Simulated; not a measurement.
# Fe_B in BP (F-43m), charge +1

One charge state (+1) of a substitutional impurity in BP (F-43m), run in a cell of 54 host atoms with 1 B taken out and 1 Fe put in.

Main program and level: unnamed code; plane-wave PAW DFT, r2SCAN; relaxation and single points of a defect supercell at fixed charge in a uniform background.

## (1) The structure

The cell holds 54 atoms: 26 B, 27 P and 1 Fe. Cell: a = 9.623 Å, b = 9.623 Å, c = 9.623 Å, α = 60.0°, β = 60.0°, γ = 60.0°. It derives from BP (space group F-43m). Nearest the centre at fractional (0.667, 0.333, 0.667): Fe47 at 0.00 Å, P22 at 1.96 Å, P40 at 1.96 Å, P24 at 1.96 Å, P28 at 1.96 Å, B41 at 3.21 Å, B35 at 3.21 Å, B29 at 3.21 Å. The cell carries charge +1.

Known beforehand: the electronic dielectric constant, 9.31, and the static one, 9.42, computed on the host (DFPT, PBEsol, on the r2SCAN cell), and a cell off the functional's own equilibrium shifts the ionic part.

The cell's shortest repeat is 9.6 Å.

## (2) Relaxation, r2SCAN

Random displacements of about 0.05 Å break the site symmetry at the start, so that the relaxation can reach a distorted minimum if there is one. Forces are taken on a 2×2×2 shifted mesh. The cell holds 1 electron fewer than the neutral one, with a uniform background that keeps it neutral on the whole.

qp1.relax/input.yaml

```yaml
crystal:
  lattice:
    - [0.0, 6.80455623, 6.80455623]
    - [6.80455623, 0.0, 6.80455623]
    - [6.80455623, 6.80455623, 0.0]
  atoms:
    - { symbol: B, position: [0.0, 0.0, 0.0] }
    - { symbol: P, position: [0.25, 0.25, 0.25] }
    - { symbol: B, position: [0.0, 0.0, 0.33333333] }
    - { symbol: P, position: [0.25, 0.25, 0.58333333] }
    - { symbol: B, position: [0.0, 0.0, 0.66666667] }
    - { symbol: P, position: [0.25, 0.25, 0.91666667] }
    - { symbol: B, position: [0.0, 0.33333333, 0.0] }
    - { symbol: P, position: [0.25, 0.58333333, 0.25] }
    - { symbol: B, position: [0.0, 0.33333333, 0.33333333] }
    - { symbol: P, position: [0.25, 0.58333333, 0.58333333] }
    - { symbol: B, position: [0.0, 0.33333333, 0.66666667] }
    - { symbol: P, position: [0.25, 0.58333333, 0.91666667] }
    - { symbol: B, position: [0.0, 0.66666667, 0.0] }
    - { symbol: P, position: [0.25, 0.91666667, 0.25] }
    - { symbol: B, position: [0.0, 0.66666667, 0.33333333] }
    - { symbol: P, position: [0.25, 0.91666667, 0.58333333] }
    - { symbol: B, position: [0.0, 0.66666667, 0.66666667] }
    - { symbol: P, position: [0.25, 0.91666667, 0.91666667] }
    - { symbol: B, position: [0.33333333, 0.0, 0.0] }
    - { symbol: P, position: [0.58333333, 0.25, 0.25] }
    - { symbol: B, position: [0.33333333, 0.0, 0.33333333] }
    - { symbol: P, position: [0.58333333, 0.25, 0.58333333] }
    - { symbol: B, position: [0.33333333, 0.0, 0.66666667] }
    - { symbol: P, position: [0.58333333, 0.25, 0.91666667] }
    - { symbol: B, position: [0.33333333, 0.33333333, 0.0] }
    - { symbol: P, position: [0.58333333, 0.58333333, 0.25] }
    - { symbol: B, position: [0.33333333, 0.33333333, 0.33333333] }
    - { symbol: P, position: [0.58333333, 0.58333333, 0.58333333] }
    - { symbol: B, position: [0.33333333, 0.33333333, 0.66666667] }
    - { symbol: P, position: [0.58333333, 0.58333333, 0.91666667] }
    - { symbol: B, position: [0.33333333, 0.66666667, 0.0] }
    - { symbol: P, position: [0.58333333, 0.91666667, 0.25] }
    - { symbol: B, position: [0.33333333, 0.66666667, 0.33333333] }
    - { symbol: P, position: [0.58333333, 0.91666667, 0.58333333] }
    - { symbol: B, position: [0.33333333, 0.66666667, 0.66666667] }
    - { symbol: P, position: [0.58333333, 0.91666667, 0.91666667] }
    - { symbol: B, position: [0.66666667, 0.0, 0.0] }
    - { symbol: P, position: [0.91666667, 0.25, 0.25] }
    - { symbol: B, position: [0.66666667, 0.0, 0.33333333] }
    - { symbol: P, position: [0.91666667, 0.25, 0.58333333] }
    - { symbol: B, position: [0.66666667, 0.0, 0.66666667] }
    - { symbol: P, position: [0.91666667, 0.25, 0.91666667] }
    - { symbol: B, position: [0.66666667, 0.33333333, 0.0] }
    - { symbol: P, position: [0.91666667, 0.58333333, 0.25] }
    - { symbol: B, position: [0.66666667, 0.33333333, 0.33333333] }
    - { symbol: P, position: [0.91666667, 0.58333333, 0.58333333] }
    - { symbol: Fe, position: [0.66666667, 0.33333333, 0.66666667] }
    - { symbol: P, position: [0.91666667, 0.58333333, 0.91666667] }
    - { symbol: B, position: [0.66666667, 0.66666667, 0.0] }
    - { symbol: P, position: [0.91666667, 0.91666667, 0.25] }
    - { symbol: B, position: [0.66666667, 0.66666667, 0.33333333] }
    - { symbol: P, position: [0.91666667, 0.91666667, 0.58333333] }
    - { symbol: B, position: [0.66666667, 0.66666667, 0.66666667] }
    - { symbol: P, position: [0.91666667, 0.91666667, 0.91666667] }
  host:
    repeats: [3, 3, 3]
    atoms:
      - { symbol: B, position: [0.0, 0.0, 0.0] }
      - { symbol: P, position: [0.75, 0.75, 0.75] }
total_charge: 1
basis:
  ecutwfc: 500
  xc_grid: 2
hamiltonian:
  xc: r2scan
  pseudopotentials: { kind: paw, paw: { folder: soft_1 } }
kpoints:
  mp_grid: { grid: [2, 2, 2], shift: [0.5, 0.5, 0.5] }
scf:
  occupations: { method: fixed }
  max_iter: 100
output:
  forces: true
  charged_corrections:
    epsilon: 9.31
    static_epsilon: 9.42
    defect_position: [0.666667, 0.333333, 0.666667]
relax:
  f_tol: 0.02
  max_steps: 80
  random_displacement: { amplitude: 0.05, seed: 8533 }
checkpoint:
  write: "../qp1.relax.run"
  compress: false
  write_wavefunctions: true
  write_every: 100000
```

The run is started by

```bash
> dft run input.yaml --threads 4 --pin off --max-ram 7536MiB --backend cpu --events-out ev --progress --plain --runs-dir out
```

Numbers of over 12 decimals in the logs are rounded to 6 here.

Output:

```text
[... repeated set-up lines and file paths are left out, and long positions are rounded to six places ...]
Engine: dft, aarch64-unknown-linux-gnu
Pseudopotentials: kind: paw
Pseudopotential: B, paw, valence charge 3, recommended cutoff 500 eV (meta_gga), soft_1/B.paw
Pseudopotential: P, paw, valence charge 5, recommended cutoff 500 eV (meta_gga), soft_1/P.paw
Pseudopotential: Fe, paw, valence charge 16, recommended cutoff 500 eV (meta_gga), soft_1/Fe.paw
Functional definition: r2SCAN
  parameter k0 = 0.174
  parameter k1 = 0.065
  parameter a1 = 4.9479
  exchange = r2scan_x(k0 = k0, k1 = k1, a1 = a1)
  correlation = r2scan_c
Crystal: 54 atoms, lattice volume = 630.129 Å³
Basis set: ecut = 500 eV, 16049 PW (Γ), exchange–correlation on 144×144×144 points (8 copies of the dense FFT grid, shifted against one another)
Bands: 168, of which v1, the nominal top of the filled ones, is band 114 counted from 1 (113 counted from 0)
Symmetry: 1 space group operations
k-points: 4 of 8 (time reversal used)
Non-local potential: B, projectors of the file, l = 0: 2, l = 1: 2, l = 2: 1
Non-local potential: P, projectors of the file, l = 0: 2, l = 1: 2, l = 2: 1
Non-local potential: Fe, projectors of the file, l = 0: 3, l = 1: 2, l = 2: 3, l = 3: 1
PAW form: soft (Blöchl's): semilocal exchange-correlation on the pseudo side does not see the compensation charge
PAW frozen core: B, regenerated for the run's functional (the file was generated under x = pbe(κ = 0.804, μ = 0.219515), c = pbe(β = 0.066725))
PAW frozen core: P, regenerated for the run's functional (the file was generated under x = pbe(κ = 0.804, μ = 0.219515), c = pbe(β = 0.066725))
PAW frozen core: Fe, regenerated for the run's functional (the file was generated under x = pbe(κ = 0.804, μ = 0.219515), c = pbe(β = 0.066725))
PAW one-centre angular grid: B, 302 points (default); XC on 223 of its mesh's 2233 points in the sphere
PAW one-centre angular grid: P, 302 points (default); XC on 160 Gauss nodes
PAW one-centre angular grid: Fe, 590 points (default); XC on 160 Gauss nodes
Initial density: superposition of atomic densities (chi_scale 0.1, normalization cell, long waves kept (reshape's long-wave potential 0.10 eV rms))
Initial wavefunctions: pseudopotential atomic-orbital guess
Functional: x = r2scan, c = r2scan; τ floored in thin density (d = 2e-4 eV/Å³)
SCF iter   1: F=—  HF=-29104.283848 eV  |F-HF|=—  |Δ(HF+E_count)|=         —  Δρ=1.31e-1  dr2=1.51e2  dr2_τ=6.13e0  ethr=3.10e-3  ⟨swp⟩=5.0  Hψ=2460  notcnv=0  defer=198
preconditioner: auto → Resta (q_TF=auto, 2.303 Å⁻¹)  ε∞=4.6  [insulator: Δε(μ)=0.150 eV  Ē_g=11.577 eV  n_scr=136 (ndim 8)  ℏωp=21.9 eV  f_vac=0.000  ε∞_Penn≈4.6]
SCF iter   2: F=—  HF=-29123.743490 eV  |F-HF|=—  |Δ(HF+E_count)|=    1.95e1  Δρ=2.13e-1  dr2=3.81e2  dr2_τ=5.98e0  ethr=3.10e-3  ⟨swp⟩=5.5  Hψ=1733  notcnv=0  defer=200  recentre
SCF iter   3: F=—  HF=-29089.272003 eV  |F-HF|=—  |Δ(HF+E_count)|=    3.45e1  Δρ=7.06e-2  dr2=4.22e1  dr2_τ=4.25e-1  ethr=3.10e-3  ⟨swp⟩=5.0  Hψ=1667  notcnv=0  defer=206
SCF iter   4: F=—  HF=-29084.650023 eV  |F-HF|=—  |Δ(HF+E_count)|=    4.62e0  Δρ=2.71e-2  dr2=3.96e0  dr2_τ=7.76e-2  ethr=3.10e-3  ⟨swp⟩=4.0  Hψ=1040  notcnv=0  defer=206
SCF iter   5: F=—  HF=-29084.449406 eV  |F-HF|=—  |Δ(HF+E_count)|=   2.01e-1  Δρ=1.39e-2  dr2=1.10e0  dr2_τ=2.25e-2  ethr=1.73e-3  ⟨swp⟩=3.0  Hψ=1186  notcnv=0  defer=208
SCF iter   6: F=—  HF=-29084.346283 eV  |F-HF|=—  |Δ(HF+E_count)|=   1.03e-1  Δρ=1.01e-2  dr2=7.02e-1  dr2_τ=6.35e-3  ethr=4.81e-4  ⟨swp⟩=4.0  Hψ=963  notcnv=0  defer=208
SCF iter   7: F=—  HF=-29084.312237 eV  |F-HF|=—  |Δ(HF+E_count)|=   3.40e-2  Δρ=4.16e-3  dr2=1.23e-1  dr2_τ=1.67e-3  ethr=3.08e-4  ⟨swp⟩=2.0  Hψ=666  notcnv=0  defer=208
SCF iter   8: F=—  HF=-29084.307460 eV  |F-HF|=—  |Δ(HF+E_count)|=   4.78e-3  Δρ=8.39e-4  dr2=5.20e-3  dr2_τ=9.86e-5  ethr=5.38e-5  ⟨swp⟩=2.8  Hψ=610  notcnv=0  defer=208
SCF iter   9: F=—  HF=-29084.307620 eV  |F-HF|=—  |Δ(HF+E_count)|=   1.60e-4  Δρ=1.91e-4  dr2=2.13e-4  dr2_τ=2.73e-6  ethr=2.28e-6  ⟨swp⟩=3.0  Hψ=1157  notcnv=0  defer=208
SCF iter  10: F=—  HF=-29084.307650 eV  |F-HF|=—  |Δ(HF+E_count)|=   2.96e-5  Δρ=6.56e-5  dr2=3.44e-5  dr2_τ=7.92e-7  ethr=9.34e-8  ⟨swp⟩=2.8  Hψ=750  notcnv=0  defer=208
SCF iter  11: F=-29084.307647 eV  HF=-29084.307647 eV  |F-HF|=5.36e-7  |Δ(HF+E_count)|=   2.27e-6  Δρ=1.01e-5  dr2=5.56e-7  dr2_τ=1.51e-8  ethr=4.39e-9  ⟨swp⟩=4.8  Hψ=1864  notcnv=0
SCF 1 converged in 11 iterations: F = -29084.307647 eV  dr2 = 5.56e-7
  greatest PAW one-centre occupation: 1.001 electrons in one spin orbital (limit 2), on the Fe atom at site 46 (counted from 0), in its partial waves of l = 1
relax step   1: F+E_penalty+E_count = -29084.30764681 eV  Δ(F+E_penalty+E_count) = +0.000e0 eV  max|allowed force component| = 3.687e0 eV/Å  Δτ_max = 0.0000 Å  (11 SCF iters, dr2 threshold 1.00e-5 eV, accepted)
[... the SCF cycles and remarks between the steps are left out from here to the last step ...]
relax step   2: F+E_penalty+E_count = -29086.48078020 eV  Δ(F+E_penalty+E_count) = -2.173e0 eV  max|allowed force component| = 9.353e-1 eV/Å  Δτ_max = 0.1516 Å  (8 SCF iters, dr2 threshold 1.00e-4 eV, accepted)
relax step   3: F+E_penalty+E_count = -29086.82553057 eV  Δ(F+E_penalty+E_count) = -3.448e-1 eV  max|allowed force component| = 4.048e-2 eV/Å  Δτ_max = 0.0451 Å  (6 SCF iters, dr2 threshold 5.47e-5 eV, accepted)
relax step   4: F+E_penalty+E_count = -29086.82554816 eV  Δ(F+E_penalty+E_count) = -1.760e-5 eV  max|allowed force component| = 4.115e-2 eV/Å  Δτ_max = 0.0000 Å  (5 SCF iters, accepted)
relax step   5: F+E_penalty+E_count = -29086.82448950 eV  Δ(F+E_penalty+E_count) = +1.059e-3 eV  max|allowed force component| = 1.183e-1 eV/Å  Δτ_max = 0.0202 Å  (7 SCF iters, rejected (line search))
SCF iter   1: F=—  HF=-29086.815413 eV  |F-HF|=—  |Δ(HF+E_count)|=         —  Δρ=1.14e-3  dr2=3.74e-3  dr2_τ=2.00e-2  ethr=1.66e-5  ⟨swp⟩=6.0  Hψ=1367  notcnv=0  defer=208
SCF iter   2: F=—  HF=-29086.825701 eV  |F-HF|=—  |Δ(HF+E_count)|=   1.03e-2  Δρ=6.38e-4  dr2=8.77e-4  dr2_τ=9.31e-5  ethr=1.64e-6  ⟨swp⟩=3.0  Hψ=1184  notcnv=0  defer=208
SCF iter   3: F=—  HF=-29086.826595 eV  |F-HF|=—  |Δ(HF+E_count)|=   8.94e-4  Δρ=9.86e-4  dr2=6.73e-3  dr2_τ=8.88e-5  ethr=3.85e-7  ⟨swp⟩=2.8  Hψ=954  notcnv=0  defer=207  recentre
SCF iter   4: F=—  HF=-29086.826243 eV  |F-HF|=—  |Δ(HF+E_count)|=   3.52e-4  Δρ=3.09e-4  dr2=5.62e-4  dr2_τ=1.55e-5  ethr=3.85e-7  ⟨swp⟩=2.8  Hψ=954  notcnv=0  defer=207
SCF iter   5: F=—  HF=-29086.826267 eV  |F-HF|=—  |Δ(HF+E_count)|=   2.39e-5  Δρ=4.90e-5  dr2=6.65e-6  dr2_τ=5.08e-7  ethr=2.47e-7  ⟨swp⟩=2.0  Hψ=595  notcnv=0  defer=207
SCF iter   6: F=—  HF=-29086.826008 eV  |F-HF|=—  |Δ(HF+E_count)|=   2.58e-4  Δρ=8.45e-6  dr2=2.66e-7  dr2_τ=2.12e-8  ethr=2.91e-9  ⟨swp⟩=3.0  Hψ=945  notcnv=0  defer=207
SCF iter   7: F=-29086.826008 eV  HF=-29086.826008 eV  |F-HF|=5.31e-8  |Δ(HF+E_count)|=   1.95e-7  Δρ=3.40e-6  dr2=7.15e-8  dr2_τ=1.75e-9  ethr=4.39e-11  ⟨swp⟩=5.5  Hψ=2232  notcnv=0
SCF 6 converged in 7 iterations: F = -29086.826008 eV  dr2 = 7.15e-8
relax step   6: F+E_penalty+E_count = -29086.82600832 eV  Δ(F+E_penalty+E_count) = -4.602e-4 eV  max|allowed force component| = 7.910e-3 eV/Å  Δτ_max = 0.0050 Å  (7 SCF iters, accepted)
NSCF: frozen V_eff on 4 k-points
the band table was solved once a step of the walk had ended and its energy, with any forces and stress, was formed, with the checks that follow a solve (4164 applications of the Hamiltonian). They found nothing against the state; [...]
iter 1 solved again at ethr=3.10e-11 eV; its pass at ethr=3.10e-3 eV (dr2=7.07e-8 eV) is discarded
SCF iter   1: F=—  HF=-29086.826008 eV  |F-HF|=—  |Δ(HF+E_count)|=         —  Δρ=3.40e-6  dr2=7.15e-8  dr2_τ=1.75e-9  ethr=3.10e-11  ⟨swp⟩=1.0  Hψ=1880  notcnv=0
SCF iter   2: F=—  HF=-29086.826008 eV  |F-HF|=—  |Δ(HF+E_count)|=   4.75e-8  Δρ=9.57e-6  dr2=6.53e-7  dr2_τ=7.92e-9  ethr=3.10e-11  ⟨swp⟩=5.8  Hψ=1984  notcnv=0  recentre
SCF iter   3: F=-29086.826008 eV  HF=-29086.826008 eV  |F-HF|=3.53e-9  |Δ(HF+E_count)|=   4.58e-8  Δρ=1.22e-6  dr2=5.47e-9  dr2_τ=2.77e-10  ethr=3.10e-11  ⟨swp⟩=3.0  Hψ=1990  notcnv=0
SCF 7 converged in 3 iterations: F = -29086.826008 eV  dr2 = 5.47e-9
NSCF: frozen V_eff on 4 k-points
the band table was solved once a step of the walk had ended and its energy, with any forces and stress, was formed, with the checks that follow a solve (2522 applications of the Hamiltonian). They found nothing against the state; [...]
SCF converged after 3 iterations
Free energy (F): -29086.826008 eV
Harris-Foulkes:  -29086.826008 eV  (|F-HF|=3.53e-9)
Internal energy: -29086.826008 eV  (E = F + TS)
E sigma→0 (E₀):  -29086.826008 eV
Fermi energy:    8.968116 eV
--- Per-component energies (eV) ---
  E_band       = 166.856256
  E_kinetic    = 3540.639695
  E_local      = -5675.344609  (includes V_loc(G=0)·N_el)
  E_nonlocal   = 1334.780687
  E_hartree    = 2250.470728
  E_xc         = -2807.717168
  E_vxc        = -3049.119338  (∫ρ·V_xc dr)
  E_paw        = -18749.417838  (= ΣΔE_a)
  E_vpaw       = -627.578714  (= ΣTr[D̂ρ^β])
  E_aug_tail   = -0.001148  (compensation charges beyond the density's cutoff)
  E_vtau       = 142.540543  (kinetic-family band-sum trace: ∫τ·v_τ [+ j·A + Jᵃ·Aᵃ] dr)
  E_ewald      = -8977.014642
  E_core_change = -3.221712  (= ΣΔE_core)
  E_smearing   = -0.000000  (= −TS)
  E_closure    = 0.000000  (closes the sum)
  E_deformation_potential = 16.545147  (in the stress; not in F)
  Σ components = -29086.826008   (vs F -29086.826008, Δ=0.00e0)
--- Forces (eV/Å), atoms counted from 1 ---
  atom   1  B     -0.00126526    -0.00021605    -0.00087193
  atom   2  P     -0.00006012    -0.00073899     0.00122223
  [... 19 atoms left out ...]
  atom  22  P     -0.00007225     0.00143711     0.00103271
  [... 1 atom left out ...]
  atom  24  P      0.00082462     0.00211308    -0.00132141
  atom  25  B     -0.00046547     0.00205475    -0.00008440
  [... 2 atoms left out ...]
  atom  28  P      0.00055707    -0.00602264     0.00121122
  atom  29  B      0.00235243     0.00146284     0.00226282
  [... 5 atoms left out ...]
  atom  35  B      0.00009471     0.00021369     0.00245759
  [... 4 atoms left out ...]
  atom  40  P      0.00044472    -0.00150642    -0.00282273
  atom  41  B     -0.00031848    -0.00062623    -0.00077423
  [... 3 atoms left out ...]
  atom  45  B      0.00188553     0.00009562     0.00159665
  [... 1 atom left out ...]
  atom  47  Fe    -0.00795519    -0.00229219    -0.00108715
  [... 7 atoms left out ...]
  max |Σ_I F_I| component: 6.35e-3 eV/Å
--- Charged-cell corrections in eV (Makov–Payne, q = +1.000 e, ε = 9.420) ---
  F (periodic)     = -29086.826008  (uncorrected; the corrections below are reported, never added to it)
  E_corr1          = +0.257494  (monopole, q²α_M/2εL)
  F Makov-Payne    = -29086.568514  (F + E_corr1; no measured alignment; for a localised charge, not one spread in a band: unchecked)
  no potential alignment in this run, which stands beside a crystal: run the host's input off dft write-host-input, and read the two finished runs by dft place-levels (neither reads a slab, a wire or a sheet, whose cell leaves a vacuum)
--- Band table (eV) ---
  k-point 0: bands = ["-80.4084", "-45.2175", "-45.2024", "-45.2020", [... 160 left out ...] "15.4120", "15.8316", "15.8317", "15.9655"]
  k-point 1: bands = ["-80.4084", "-45.2175", "-45.2024", "-45.2020", [... 160 left out ...] "15.7296", "15.7506", "15.8772", "15.8905"]
  [... further k-points left out ...]
--- Relaxed structure (6 steps of the walk, 5 accepted, 0 SCFs on fresh bases) ---
  F+E_penalty+E_count = -29086.82600832 eV   max|allowed force component| = 7.910e-3 eV/Å
  atoms:
    - { symbol: B, position: [0.001514, -0.000526, 0.000591] }
    - { symbol: P, position: [0.251623, 0.249169, 0.250721] }
    [... 19 atoms left out ...]
    - { symbol: P, position: [0.578478, 0.243359, 0.577569] }
    [... 1 atom left out ...]
    - { symbol: P, position: [0.579167, 0.244044, 0.933619] }
    - { symbol: B, position: [0.331467, 0.333949, 0.001709] }
    [... 2 atoms left out ...]
    - { symbol: P, position: [0.579205, 0.599340, 0.578299] }
    - { symbol: B, position: [0.330986, 0.334066, 0.668280] }
    [... 5 atoms left out ...]
    - { symbol: B, position: [0.331487, 0.667482, 0.668165] }
    [... 4 atoms left out ...]
    - { symbol: P, position: [0.934518, 0.244052, 0.578268] }
    - { symbol: B, position: [0.669229, -0.004135, 0.668289] }
    [... 3 atoms left out ...]
    - { symbol: B, position: [0.669214, 0.334059, 0.330076] }
    [... 1 atom left out ...]
    - { symbol: Fe, position: [0.667313, 0.332182, 0.666460] }
    [... 7 atoms left out ...]
```

It took 5.6 min on 4 threads of Arm Neoverse N1, shared host; peak memory 3.1 GiB; 22 min of CPU time.

The steps of the relaxation:

| step | energy less that of the first step (eV) | largest force component (eV/Å) |
| --- | --- | --- |
| 1 | 0.0000 | 3.6873 |
| 2 | -2.1731 | 0.9353 |
| 3 | -2.5179 | 0.0405 |
| 4 | -2.5179 | 0.0411 |
| 5 | -2.5168 | 0.1183 |
| 6 | -2.5184 | 0.0079 |

Relaxation step 5 was tried and not accepted.

The atoms that moved most (Å, from the sites as typed, ahead of the random displacement, the mean shift of all atoms taken out):

| atom | dx | dy | dz | length |
| --- | --- | --- | --- | --- |
| P22 | -0.084 | -0.084 | -0.084 | 0.145 |
| P24 | 0.075 | 0.075 | -0.075 | 0.130 |
| P40 | -0.074 | 0.075 | 0.075 | 0.130 |
| P28 | 0.075 | -0.074 | 0.075 | 0.130 |
| B29 | 0.017 | -0.017 | -0.017 | 0.029 |
| B45 | -0.017 | -0.017 | 0.017 | 0.029 |
| B41 | -0.017 | 0.017 | -0.016 | 0.029 |
| B43 | 0.015 | 0.014 | 0.017 | 0.027 |

The largest force component ends at 0.0079 eV/Å, within the tolerance of 0.02 eV/Å. The energy fell by 2.52 eV, counted from the randomly displaced start.

Neighbours of Fe47 at the end:

| atom | distance (Å) |
| --- | --- |
| P22 | 2.094 |
| P24 | 2.099 |
| P28 | 2.099 |
| P40 | 2.100 |
| B41 | 3.218 |
| B29 | 3.219 |
| B45 | 3.219 |
| B37 | 3.229 |
| B25 | 3.229 |
| B35 | 3.229 |
| B5 | 3.229 |
| B51 | 3.229 |
| B9 | 3.229 |
| B43 | 3.241 |
| B53 | 3.241 |
| B11 | 3.241 |

(Continued in part 2 of 2.)

[Logs are printed without paths, hosts, clocks, repeated set-up lines and the standing remarks that a program may print on its own settings, such as how far it seeks lower states.]

[Hosts, paths, dates, database ids (printed as entryN), source tags and the programs' standing remarks are cut or masked in the printed files.]

[A defect's name tells the site on which it was built; relaxed atoms can leave that site.]

[For some hosts the program warned that the k-mesh of the response run may be too coarse for force constants and the static dielectric constant; such warnings are not shown here.]
